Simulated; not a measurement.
# AgCl (Chlorargyrite): hot electrons and the phonons, part 2 of 4

Wanted: frequencies and pressure of AgCl (Chlorargyrite) with hot electrons and cold ions. The cell was relaxed beforehand at this level; its volume lies 6.2 % under that of the starting entry.

DFT LDA, scalar-relativistic, plane waves, PAW.

So far. Step 3 (Ground state, smearing width 0.05 eV, width 0.05 eV): At this level the gap is 0.63 eV on the k-mesh of the self-consistent run, which can miss the band edges. The relaxed cell has a = 5.354 Å (conventional setting).

The database entry behind the starting cell differs from later determinations by our own check (an axis about 1.4 % short against later determinations), so it need not match the best structure at ambient conditions.

### 4. Phonons, smearing width 0.05 eV, width 0.05 eV

The force constants come from the linear response of the density to a displacement.

File input.yaml:

```yaml
crystal:
  lattice:
    - [0.0, 2.6770674773, 2.6770674773]
    - [2.6770674773, 0.0, 2.6770674773]
    - [2.6770674773, 2.6770674773, 0.0]
  atoms:
    - { symbol: Ag, position: [0.0, 0.0, 0.0] }
    - { symbol: Cl, position: [0.5, 0.5, 0.5] }
kpoints:
  mp_grid: { grid: [12, 12, 12] }
hamiltonian:
  xc: lda
scf:
  occupations: { method: fermi_dirac, width: 0.05 }
  n_extra_bands: 8
output:
  eigenvalues: true
phonons:
  method: dfpt
  qmesh: [2, 2, 2]
  temperatures: { t_max: 1000, t_step: 50 }
  qpath:
    path:
      - [[0.0, 0.0, 0.0], [0.5, 0.0, 0.5], [0.625, 0.25, 0.625]]
      - [[0.375, 0.375, 0.75], [0.0, 0.0, 0.0], [0.5, 0.5, 0.5], [0.5, 0.25, 0.75], [0.5, 0.0, 0.5]]
    npoints: 10
```

Run with:

```sh
$ dft run input.yaml --threads 4 --pin off --max-ram 8192MiB --backend cpu --events-out ev --progress --plain --runs-dir out
```

Numbers of over 12 decimals in the logs are rounded to 6 here.

The log of the run:

```text
[...]
Crystal: 2 atoms, lattice volume = 38.371 Å³
Basis set: ecut = 420 eV, 749 PW (Γ), exchange–correlation on 54×54×54 points (8 copies of the dense FFT grid, shifted against one another)
Bands: 21, of which v1, the nominal top of the filled ones, is band 13 counted from 1 (12 counted from 0)
Symmetry: 48 space group operations
k-points: 72 of 1728
[...]
SCF iter   1: F=—  HF=-8502.944700 eV  |F-HF|=—  |Δ(HF+E_count)|=         —  Δρ=1.24e-2  dr2=5.11e-2  ethr=1.77e-3  ⟨swp⟩=5.9  Hψ=7548  notcnv=0  defer=9
[...]
SCF iter   8: F=-8502.927938 eV  HF=-8502.927938 eV  |F-HF|=3.64e-12  |Δ(HF+E_count)|=  4.55e-11  Δρ=9.01e-8  dr2=1.73e-12  ethr=1.00e-12  ⟨swp⟩=8.0  Hψ=8085  notcnv=0
SCF 1 converged in 8 iterations: F = -8502.927938 eV  dr2 = 1.73e-12
[...]
SCF iter   3: F=-8502.927938 eV  HF=-8502.927938 eV  |F-HF|=0.00e0  |Δ(HF+E_count)|=  3.64e-12  Δρ=8.63e-8  dr2=1.61e-12  ethr=1.00e-12  ⟨swp⟩=3.5  Hψ=4409  notcnv=0
SCF 2 converged in 3 iterations: F = -8502.927938 eV  dr2 = 1.61e-12
k-points: 163 of 1728 (irreducible under 8 space group operations, time reversal used)
[...]
SCF iter   3: F=-8502.927936 eV  HF=-8502.927936 eV  |F-HF|=1.82e-12  |Δ(HF+E_count)|=  1.64e-11  Δρ=2.01e-7  dr2=6.25e-12  ethr=1.00e-12  ⟨swp⟩=1.0  Hψ=7663  notcnv=0
SCF 3 converged in 3 iterations: F = -8502.927936 eV  dr2 = 6.25e-12
NSCF: frozen V_eff on 23 k-points
DFPT response loops at Γ: preconditioner auto → none (the input reference at scf.mixing.eps_inf says where Resta's filter doesn't serve); β = 0.50; Broyden in place of MSR1
[...]
DFPT response loops at q = (0, 0, 0) (fractional): preconditioner auto → Kerker (q_TF=auto, 2.557 Å⁻¹) (partly filled bands, converged f_vac=0.015); β = 1.00, the filter's whole step (`scf.mixing.beta` (0.50) is not read by the response loops under this deck's `scf.mixing.preconditioner`; to damp them name `kerker` or `kerker_dos`, under which they read `scf.mixing.beta`, and type it under 1.00, their step now; both keys bind the ground state too); Broyden in place of MSR1
[...]
SCF converged after 8 iterations
Free energy (F): -8502.927938 eV
[...]
Internal energy: -8502.927927 eV  (E = F + TS)
E sigma→0 (E₀):  -8502.927933 eV
Entropy (-TS):   -0.000010 eV (-0.005 meV/atom)
Fermi energy:    10.098885 eV
[...]
--- Band table (eV; the first three rows and the last of 72) ---
  k-point 0: bands = [... 9 lower, 6.7386, 6.9416, 6.9416, 6.9416, 10.3226, 20.2020, 20.2020, 20.2020, ... 4 higher]
  k-point 1: bands = [... 9 lower, 6.7278, 7.0272, 7.4746, 7.4746, 10.7216, 19.4065, 20.1113, 20.1113, ... 4 higher]
  k-point 2: bands = [... 9 lower, 6.8125, 7.1255, 8.1057, 8.1057, 11.5982, 18.2293, 19.5368, 19.5368, ... 4 higher]
  k-point 71: bands = [... 9 lower, 7.2823, 7.3411, 7.3762, 8.1650, 13.8171, 17.3518, 17.3518, 17.4719, ... 4 higher]
--- Phonons (Γ-DFPT): 2 representative perturbations + reference (Σ response iterations 7) ---
  ASR residual: 9.428e-5 → 0.000e0 eV/Å²; symmetrization residual: 3.262e-7 eV/Å²
  ASR residual per site (eV/Å²): 1.92e-5 9.43e-5
  Γ frequencies (cm⁻¹): 0.00 0.00 0.00 129.92 129.92 129.92
  Unit cell's response to a homogeneous field, on a k mesh of 12×12×12: 1 representative field direction (Σ response iterations 7)
  ε∞ (high-frequency dielectric tensor):
        5.861924    -0.000000     0.000000
        0.000000     5.861924    -0.000000
       -0.000000    -0.000000     5.861924
  ε⁰ (static dielectric tensor): not given — the deck does not say what the cell's rigid motions are, and on a molecule in a box or a wire the rigid rotations would enter the sum over the modes at Γ. For a crystal or a slab, whose only rigid motions are the translations, set phonons.rigid_motions: translations.
  Born effective charges Z* (e; rows j = field, columns β = displacement):
    site 0:
         1.41470   -0.00000    0.00000
         0.00000    1.41470    0.00000
         0.00000   -0.00000    1.41470
    site 1:
        -1.41470    0.00000   -0.00000
        -0.00000   -1.41470   -0.00000
         0.00000    0.00000   -1.41470
  Z* charge neutrality: 8.136e-5 e pre-enforcement
  k-mesh period / interband length: 45.4 Å / 1.98 Å = 22.93 at k = (0.0000, 0.0833, -0.0833), direct gap 3.204 eV — 14 or more, which is no proof of convergence
  optical modes at Γ without the LO–TO term, one row a degenerate level:
      ω (cm⁻¹)  modes    IR ((D/Å)²/amu)
        129.92      3             5.1917
  optical modes at Γ + LO–TO along q̂ = [1.0000, 0.0000, 0.0000]:
      ω (cm⁻¹)  modes    IR ((D/Å)²/amu)
        129.92      2             3.4611
        182.46      1             1.7306
  optical modes at Γ + LO–TO along q̂ = [0.0000, 1.0000, 0.0000]:
      ω (cm⁻¹)  modes    IR ((D/Å)²/amu)
        129.92      2             3.4611
        182.46      1             1.7306
  optical modes at Γ + LO–TO along q̂ = [0.0000, 0.0000, 1.0000]:
      ω (cm⁻¹)  modes    IR ((D/Å)²/amu)
        129.92      2             3.4611
        182.46      1             1.7306
--- Phonons (arbitrary-q DFPT): 3 irreducible q on the 2×2×2 mesh ---
  q = [0.0000, 0.0000, 0.0000] (star 1, of the zone-centre solve; hermiticity 3.94e-7, symmetrization 3.37e-12): -0.00 -0.00 0.00 129.92 129.92 129.92
  q = [0.0000, 0.0000, -0.5000] (star 4, 2 solved perturbations on 476 of 1728 k-point pairs; hermiticity 4.61e-13, symmetrization 4.64e-12): 62.47 62.47 72.50 72.50 108.88 211.57
  q = [0.0000, -0.5000, -0.5000] (star 3, 4 solved perturbations in 886 linear systems a pass and spin channel, the states on 280 of 1728 k-point pairs; hermiticity 2.53e-6, symmetrization 8.93e-13): 32.26 32.26 54.53 169.59 169.59 207.99
  sum rule: each row above includes the acoustic sum rule's correction from the zone centre's row sums; it moved no ω² by more than (0.85 cm⁻¹)²
  mesh force constants: q→R imaginary residual 5.71e-17; ASR residual 9.428e-5 → 0.000e0 eV/Å²; symmetrization residual 2.220e-15 eV/Å²
  interpolated dispersion: 63 rows × 6 modes
  density of states and harmonic sums: on the 20×20×20 q-mesh, interpolated from the force constants of a 2×2×2 supercell (with the dipole–dipole term)
  largest difference from the sums on the solved wave vectors: F 8.36e-2 eV, S 1.15e-4 and C_V 3.16e-5 eV/K
  zero-point energy: 0.038748 eV/cell   skipped modes (ω ≤ 0): 8, of them read as no rigid motion or as one in doubt: 5 (7.500e-3 modes/cell left out, lowest -2.08 cm⁻¹)   left out of the sums: 1.31e-3 of the cell's modes: C_V's classical limit lies that fraction below 3 k_B per atom; for a crystal, a wire or a layer, F and S can be off by more, and a phonons.interpolated_qmesh denser along its periods is the remedy for the sampling
```

Run time: 40 s. Hardware: 4 threads of Arm Neoverse V2, shared host; peak memory 1.1 GiB; 2.6 min of CPU time.

Numbers from this step:

```yaml
gamma_frequencies: 0, 0, 0, 129.9, 129.9, 129.9 cm⁻¹ (negative: imaginary), no LO-TO term
eps_static_absent: rigid_motions_undeclared
lowest_on_path: -2.575 cm⁻¹
zero_point_energy: 0.03875 eV/cell
point_group: m-3m
unstable_on_mesh: no
share_imaginary: 0
highest_frequency: 211.3 cm⁻¹
mean_frequency: 104.3 cm⁻¹
debye_temperature_moment2: 222 K, from the second moment of the spectrum
log_mean_frequency: 85.4 cm⁻¹
```

LO-TO term included. Phonon branches along the path, in cm⁻¹:

| point | branch 1 | branch 2 | branch 3 | branch 4 | branch 5 | branch 6 |
| --- | --- | --- | --- | --- | --- | --- |
| Γ | 0 | 0 | 0 | 130 | 130 | 182 |
| halfway | 18 | 18 | 91 | 144 | 144 | 171 |
| X | 32 | 32 | 54 | 170 | 170 | 208 |
| halfway | 33 | 48 | 53 | 163 | 172 | 203 |
| U | 35 | 48 | 72 | 144 | 179 | 191 |
| jump to K | 35 | 48 | 72 | 144 | 179 | 191 |
| halfway | 16 | 61 | 84 | 91 | 144 | 188 |
| Γ | 0 | 0 | 0 | 130 | 130 | 182 |
| halfway | 35 | 35 | 81 | 109 | 109 | 196 |
| L | 62 | 62 | 72 | 72 | 109 | 212 |
| halfway | 45 | 48 | 88 | 116 | 146 | 200 |
| W | 43 | 43 | 79 | 148 | 183 | 183 |
| halfway | 35 | 51 | 57 | 160 | 172 | 200 |
| X | 32 | 32 | 54 | 170 | 170 | 208 |

The phonon branches as a text plot (rows in cm⁻¹):

```
    207 |           ****                      ********         **
    198 |         **    **                  **        **     **
    189 |        *        * ******       ***            *  **
    180 |***    *        ***      *******                ***
    171 |   ****    *****   *                           *   *****
    163 |         **   *     **                               *
    154 |       **      *      *                       *    **
    145 |      *         **     *                     *  ***
    136 |  ****                  ****                *  *
    127 |**                *         *****             *
    118 |                           *     **        * *
    109 |                   *     **        *   **** *
    100 |                    *** *           ***    *
     91 |      **           *** *            **     ***
     82 |    **  *         *   ***          *  *   *   ****
     73 |   *             *                     ***        **
     64 |         **     *     ** **       *     *           *
     55 |           *****    **           *    ** ***         ***
     46 |  *           * ****    *  *         *     ***********
     38 |             *  ****     **     *  **             ******
     29 | *      ********    **            *                   **
     20 |      **              **   **  * *
     11 |    **                  *   *  **
      2 |****                     ******
         Γ           X  U|K            Γ         L        W     X
```

The phonon density of states has structure finer than the step of the table below, so its rows give means over 10 cm⁻¹, whole bins alone (the curve runs from -3 to 211 cm⁻¹). Peaks (cm⁻¹: height): 33.0: 0.0652, 51.0: 0.0483, 85.0: 0.0479, 131.0: 0.0327, 195.0: 0.0534.

Tetrahedra on 20 20 20, mean over bins of 2 cm⁻¹. Phonon density of states against wavenumber; means over each step:

wavenumber (cm⁻¹), phonon density of states (1/cm⁻¹/cell) and a bar from the least value:
```
       10     0.0072 
       20     0.0169 #######
       30     0.0434 #########################
       40     0.0504 ##############################
       50     0.0470 ############################
       60     0.0402 #######################
       70     0.0277 ##############
       80     0.0444 ##########################
       90     0.0257 #############
      100     0.0184 ########
      110     0.0217 ##########
      120     0.0239 ############
      130     0.0300 ################
      140     0.0285 ###############
      150     0.0253 #############
      160     0.0216 ##########
      170     0.0211 ##########
      180     0.0151 ######
      190     0.0455 ###########################
      200     0.0372 #####################
```

### 5. Self-consistent run, smearing width 0.2 eV, width 0.2 eV

Against step 3, at the same geometry, the smearing width changes.

input.yaml, the sections that differ from step 4:

```yaml
scf:
  occupations: { method: fermi_dirac, width: 0.2 }
  n_extra_bands: 8
output:
  forces: true
  stress: true
  eigenvalues: true
  populations: true
# crystal, kpoints, hamiltonian: as in step 4
# phonons: removed
```

The log of the run:

```text
[...]
Crystal: 2 atoms, lattice volume = 38.371 Å³
Basis set: ecut = 420 eV, 749 PW (Γ)
Bands: 21, of which v1, the nominal top of the filled ones, is band 13 counted from 1 (12 counted from 0)
Symmetry: 48 space group operations
[...]
k-points: 72 of 1728
[...]
k-point 1: bands = [... 9 lower, 6.7232, 7.0240, 7.4717, 7.4717, 10.7205, 19.4055, 20.1102, 20.1102, ... 4 higher]
  k-point 2: bands = [... 9 lower, 6.8078, 7.1216, 8.1024, 8.1024, 11.5970, 18.2284, 19.5356, 19.5356, ... 4 higher]
  k-point 71: bands = [... 9 lower, 7.2780, 7.3361, 7.3707, 8.1608, 13.8153, 17.3509, 17.3509, 17.4709, ... 4 higher]
--- Löwdin populations: 2 sites ---
  site symbol       q [e]
     0     Ag     18.4527
     1     Cl      7.4400
  spilling = 0.004127 (of n_electrons = 26.000000)
[key lines of the parts left out:]
SCF converged after 7 iterations
Free energy (F): -8502.929859 eV
Fermi energy:    10.485043 eV
P = ⅓ Tr σ = 0.0216 GPa (0.216 kbar)
```

Elapsed: 0.84 s, on 4 threads; peak memory 0.34 GiB.

Against step 3 (now smearing width 0.2 eV and width 0.2 eV), the free energy moves by -1.0 meV an atom.

### 6. Phonons, smearing width 0.2 eV, width 0.2 eV

Against step 4, at the same geometry, the smearing width changes.

input.yaml, the sections that differ from step 5:

```yaml
output:
  eigenvalues: true
phonons:
  method: dfpt
  qmesh: [2, 2, 2]
  temperatures: { t_max: 1000, t_step: 50 }
  qpath:
    path:
      - [[0.0, 0.0, 0.0], [0.5, 0.0, 0.5], [0.625, 0.25, 0.625]]
      - [[0.375, 0.375, 0.75], [0.0, 0.0, 0.0], [0.5, 0.5, 0.5], [0.5, 0.25, 0.75], [0.5, 0.0, 0.5]]
    npoints: 10
# crystal, kpoints, hamiltonian, scf: as in step 5
```

The log of the run:

```text
[...]
Crystal: 2 atoms, lattice volume = 38.371 Å³
Basis set: ecut = 420 eV, 749 PW (Γ), exchange–correlation on 54×54×54 points (8 copies of the dense FFT grid, shifted against one another)
Bands: 21, of which v1, the nominal top of the filled ones, is band 13 counted from 1 (12 counted from 0)
Symmetry: 48 space group operations
k-points: 72 of 1728
[...]
optical modes at Γ + LO–TO along q̂ = [0.0000, 1.0000, 0.0000]:
      ω (cm⁻¹)  modes    IR ((D/Å)²/amu)
        130.32      2             3.4611
        182.74      1             1.7306
  optical modes at Γ + LO–TO along q̂ = [0.0000, 0.0000, 1.0000]:
      ω (cm⁻¹)  modes    IR ((D/Å)²/amu)
        130.32      2             3.4611
        182.74      1             1.7306
--- Phonons (arbitrary-q DFPT): 3 irreducible q on the 2×2×2 mesh ---
[...]
interpolated dispersion: 63 rows × 6 modes
[...]
[key lines of the parts left out:]
SCF converged after 9 iterations
Free energy (F): -8502.929859 eV
Fermi energy:    10.485048 eV
```

It took 41 s on 4 threads; peak memory 1.1 GiB; 2.6 min of CPU time.

LO-TO term included. The phonon branches at the labelled points (cm⁻¹):

| point | branch 1 | branch 2 | branch 3 | branch 4 | branch 5 | branch 6 |
| --- | --- | --- | --- | --- | --- | --- |
| Γ | 0 | 0 | 0 | 130 | 130 | 183 |
| halfway | 18 | 18 | 91 | 144 | 144 | 171 |
| X | 32 | 32 | 54 | 170 | 170 | 208 |
| halfway | 33 | 47 | 53 | 163 | 172 | 203 |
| U | 35 | 48 | 72 | 144 | 178 | 191 |
| jump to K | 35 | 48 | 72 | 144 | 178 | 191 |
| halfway | 15 | 61 | 85 | 91 | 144 | 187 |
| Γ | 0 | 0 | 0 | 130 | 130 | 183 |
| halfway | 36 | 36 | 80 | 109 | 109 | 196 |
| L | 64 | 64 | 73 | 73 | 109 | 211 |
| halfway | 45 | 48 | 88 | 116 | 146 | 200 |
| W | 43 | 43 | 79 | 148 | 183 | 183 |
| halfway | 35 | 51 | 57 | 160 | 172 | 199 |
| X | 32 | 32 | 54 | 170 | 170 | 208 |

The phonon branches as a text plot (rows in cm⁻¹):

```
    206 |           ****                      ********         **
    198 |         **    **                  **        **     **
    189 |        *        * ********     ***            *  **
    180 |***    *        ***        *****                ***
    171 |   ****    *****   *                           *   *****
    162 |        ***   *     **                        *      *
    153 |       *       **     *                           ***
    144 |      *          *     *                     *  **
    135 |  ****                  ****                *  *
    126 |**                *         ******            *
    118 |                           *      *        * *
    109 |                   *     **        *  ***** *
    100 |                    *** *           **     *
     91 |      **           *   *            **    ****
     82 |    **  *         *   ***          *  *  **   *****
     73 |   *             *                     **          *
     64 |         **     *     ** **       *    ***          *
     55 |           *****    **           *    *   **         ***
     46 |  *           * ****    *  *         *     ***********
     38 |             * *****     **     *  **             ******
     29 | *      *******     **            *                   **
     20 |      **              **   **  * *
     11 |    **                  *   *  **
      2 |****                     ******
         Γ           X  U|K            Γ         L        W     X
```

Against step 4 (now smearing width 0.2 eV and width 0.2 eV), the highest frequency stays at 211 cm⁻¹, the free energy moves by -1.0 meV an atom and the lowest on path goes from -2.58 cm⁻¹ to -2.53 cm⁻¹.

### 7. Self-consistent run, smearing width 0.5 eV, width 0.5 eV

Against step 5, at the same geometry, the smearing width changes.

input.yaml, the sections that differ from step 6:

```yaml
scf:
  occupations: { method: fermi_dirac, width: 0.5 }
  n_extra_bands: 8
output:
  forces: true
  stress: true
  eigenvalues: true
  populations: true
# crystal, kpoints, hamiltonian: as in step 6
# phonons: removed
```

Wider smearing eases the sum over k-points of a metal but moves the result away from its zero-temperature value.

The log of the run:

```text
[...]
Crystal: 2 atoms, lattice volume = 38.371 Å³
Basis set: ecut = 420 eV, 749 PW (Γ)
Bands: 21, of which v1, the nominal top of the filled ones, is band 13 counted from 1 (12 counted from 0)
Symmetry: 48 space group operations
[...]
k-points: 72 of 1728
[...]
k-point 1: bands = [... 9 lower, 6.6718, 6.9912, 7.4424, 7.4424, 10.7106, 19.3969, 20.1000, 20.1000, ... 4 higher]
  k-point 2: bands = [... 9 lower, 6.7557, 7.0795, 8.0691, 8.0691, 11.5869, 18.2200, 19.5250, 19.5250, ... 4 higher]
  k-point 71: bands = [... 9 lower, 7.2308, 7.2799, 7.3111, 8.1156, 13.7981, 17.3434, 17.3434, 17.4619, ... 4 higher]
--- Löwdin populations: 2 sites ---
  site symbol       q [e]
     0     Ag     18.4605
     1     Cl      7.4308
  spilling = 0.004182 (of n_electrons = 26.000000)
[key lines of the parts left out:]
SCF converged after 7 iterations
Free energy (F): -8502.986902 eV
Fermi energy:    10.937422 eV
P = ⅓ Tr σ = 0.3483 GPa (3.483 kbar)
```

Elapsed: 0.85 s, on 4 threads; peak memory 0.33 GiB.

Against step 5 (now smearing width 0.5 eV and width 0.5 eV), the free energy moves by -28.5 meV an atom and the pressure goes from 0.02 to 0.35 GPa.

### 8. Phonons, smearing width 0.5 eV, width 0.5 eV

input.yaml, the sections that differ from step 7:

```yaml
output:
  eigenvalues: true
phonons:
  method: dfpt
  qmesh: [2, 2, 2]
  temperatures: { t_max: 1000, t_step: 50 }
  qpath:
    path:
      - [[0.0, 0.0, 0.0], [0.5, 0.0, 0.5], [0.625, 0.25, 0.625]]
      - [[0.375, 0.375, 0.75], [0.0, 0.0, 0.0], [0.5, 0.5, 0.5], [0.5, 0.25, 0.75], [0.5, 0.0, 0.5]]
    npoints: 10
# crystal, kpoints, hamiltonian, scf: as in step 7
```

The log of the run:

```text
[...]
Crystal: 2 atoms, lattice volume = 38.371 Å³
Basis set: ecut = 420 eV, 749 PW (Γ), exchange–correlation on 54×54×54 points (8 copies of the dense FFT grid, shifted against one another)
Bands: 21, of which v1, the nominal top of the filled ones, is band 13 counted from 1 (12 counted from 0)
Symmetry: 48 space group operations
k-points: 72 of 1728
[...]
optical modes at Γ + LO–TO along q̂ = [0.0000, 1.0000, 0.0000]:
      ω (cm⁻¹)  modes    IR ((D/Å)²/amu)
        131.93      2             3.4611
        183.89      1             1.7306
  optical modes at Γ + LO–TO along q̂ = [0.0000, 0.0000, 1.0000]:
      ω (cm⁻¹)  modes    IR ((D/Å)²/amu)
        131.93      2             3.4611
        183.89      1             1.7306
--- Phonons (arbitrary-q DFPT): 3 irreducible q on the 2×2×2 mesh ---
[...]
interpolated dispersion: 63 rows × 6 modes
[...]
[key lines of the parts left out:]
SCF converged after 9 iterations
Free energy (F): -8502.986903 eV
Fermi energy:    10.937451 eV
```

Run time: 43 s. Hardware: 4 threads; peak memory 1.1 GiB; 2.7 min of CPU time.

(Continued in part 3 of 4.)

[Launcher and loader lines and one remark on files are left out of these logs.]

[Logs are printed without paths, hosts, clocks, repeated set-up lines and the standing remarks that a program may print on its own settings, such as how far it seeks lower states.]

[Hosts, paths, dates, database ids (printed as entryN), source tags and the programs' standing remarks are cut or masked in the printed files.]
